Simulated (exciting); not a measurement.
Consider Li3BrO, space group Pm-3m.

```cif
data_structure
_symmetry_space_group_name_H-M 'P 1'
_symmetry_Int_Tables_number 1
_cell_length_a 4.0560
_cell_length_b 4.0560
_cell_length_c 4.0560
_cell_angle_alpha 90.000
_cell_angle_beta 90.000
_cell_angle_gamma 90.000
_cell_volume 66.73
loop_
_atom_site_label
_atom_site_type_symbol
_atom_site_fract_x
_atom_site_fract_y
_atom_site_fract_z
_atom_site_occupancy
Br1 Br 0.50000 0.50000 0.50000 1
O2 O 0.00000 0.00000 0.00000 1
Li3 Li 0.00000 0.00000 0.50000 1
Li4 Li 0.00000 0.50000 0.00000 1
Li5 Li 0.50000 0.00000 0.00000 1
```

Absorber: atom 1, with 12 Li at 2.87 Å (cuboctahedral, site symmetry m-3m). Method: exciting, all-electron LAPW+lo, LDA, exchange and screened direct term (singlet BSE), 4×4×4 shifted k points, 25 conduction bands, |G+q| up to 3 bohr⁻¹, full RPA screening with nempty = 50, Lorentzian half width 1.26 eV.

Q: What does the Br K spectrum look like, and is there a bound core exciton?

Bound core exciton? Undecided on this mesh: the first bright state (over 5 % of the brightest) lies at -0.20 eV from the Kohn–Sham onset and at -0.58 eV from the lowest bare transition of its own mesh; weaker or dark states reach down to -1.43 eV. Maxima (height): 1.5 eV (1.00) and 11.3 eV (0.22).

Energy from the Kohn–Sham onset, core level to the lowest empty state found on the meshes used; Im ε in relative units:

| E (eV) | Im ε |
| --- | --- |
| -8.5 | 0.03 |
| -8.0 | 0.03 |
| -7.5 | 0.03 |
| -7.0 | 0.03 |
| -6.5 | 0.04 |
| -6.0 | 0.04 |
| -5.5 | 0.05 |
| -5.0 | 0.06 |
| -4.5 | 0.07 |
| -4.0 | 0.08 |
| -3.5 | 0.10 |
| -3.0 | 0.12 |
| -2.5 | 0.15 |
| -2.0 | 0.19 |
| -1.5 | 0.26 |
| -1.0 | 0.36 |
| -0.5 | 0.50 |
| 0.0 | 0.68 |
| 0.5 | 0.85 |
| 1.0 | 0.96 |
| 1.5 | 1.00 |
| 2.0 | 0.96 |
| 2.5 | 0.87 |
| 3.0 | 0.76 |
| 3.5 | 0.65 |
| 4.0 | 0.54 |
| 4.5 | 0.45 |
| 5.0 | 0.37 |
| 5.5 | 0.32 |
| 6.0 | 0.27 |
| 6.5 | 0.23 |
| 7.0 | 0.21 |
| 7.5 | 0.19 |
| 8.0 | 0.18 |
| 8.5 | 0.18 |
| 9.0 | 0.18 |
| 9.5 | 0.19 |
| 10.0 | 0.20 |
| 10.5 | 0.21 |
| 11.0 | 0.22 |
| 11.5 | 0.22 |
| 12.0 | 0.22 |
| 12.5 | 0.21 |
| 13.0 | 0.20 |
| 13.5 | 0.19 |
| 14.0 | 0.19 |
| 14.5 | 0.18 |
| 15.0 | 0.17 |
| 15.5 | 0.17 |
| 16.0 | 0.18 |
| 16.5 | 0.19 |
| 17.0 | 0.19 |
| 17.5 | 0.19 |
| 18.0 | 0.19 |

With 64 k points the binding energies are rough, and fine structure above the first lines is partly noise of the mesh. The kernel cutoff is low for a compact core orbital, so the effect of exchange is a lower bound. The zero comes from the unshifted 4×4×4 ground-state mesh; it is exact only where the band minimum lies on that mesh. The structure is a published determination, not relaxed.

Measured cost of this study's runs, whether or not they are used above (exciting, LDA, LAPW, Li3BrO, 5 atoms, k-mesh 4×4×4), all on 4 MPI ranks of Intel Xeon at 2.70GHz, shared host:

| run | empty bands | runs | wall time |
| --- | --- | --- | --- |
| SCF | – | 2 | 36 to 40 s each |
| core-level BSE | 25 | 1 | 20 min |

Each time is that of one step. Some steps read the files of earlier runs, which need not all be listed here.

[Banner, clock and machine lines of the logs are left out without a mark of their own.]

[Logs are printed without paths, hosts, clocks, repeated set-up lines and the standing remarks that a program may print on its own settings, such as how far it seeks lower states.]

[Hosts, paths, dates, database ids (printed as entryN), source tags and the programs' standing remarks are cut or masked in the printed files.]
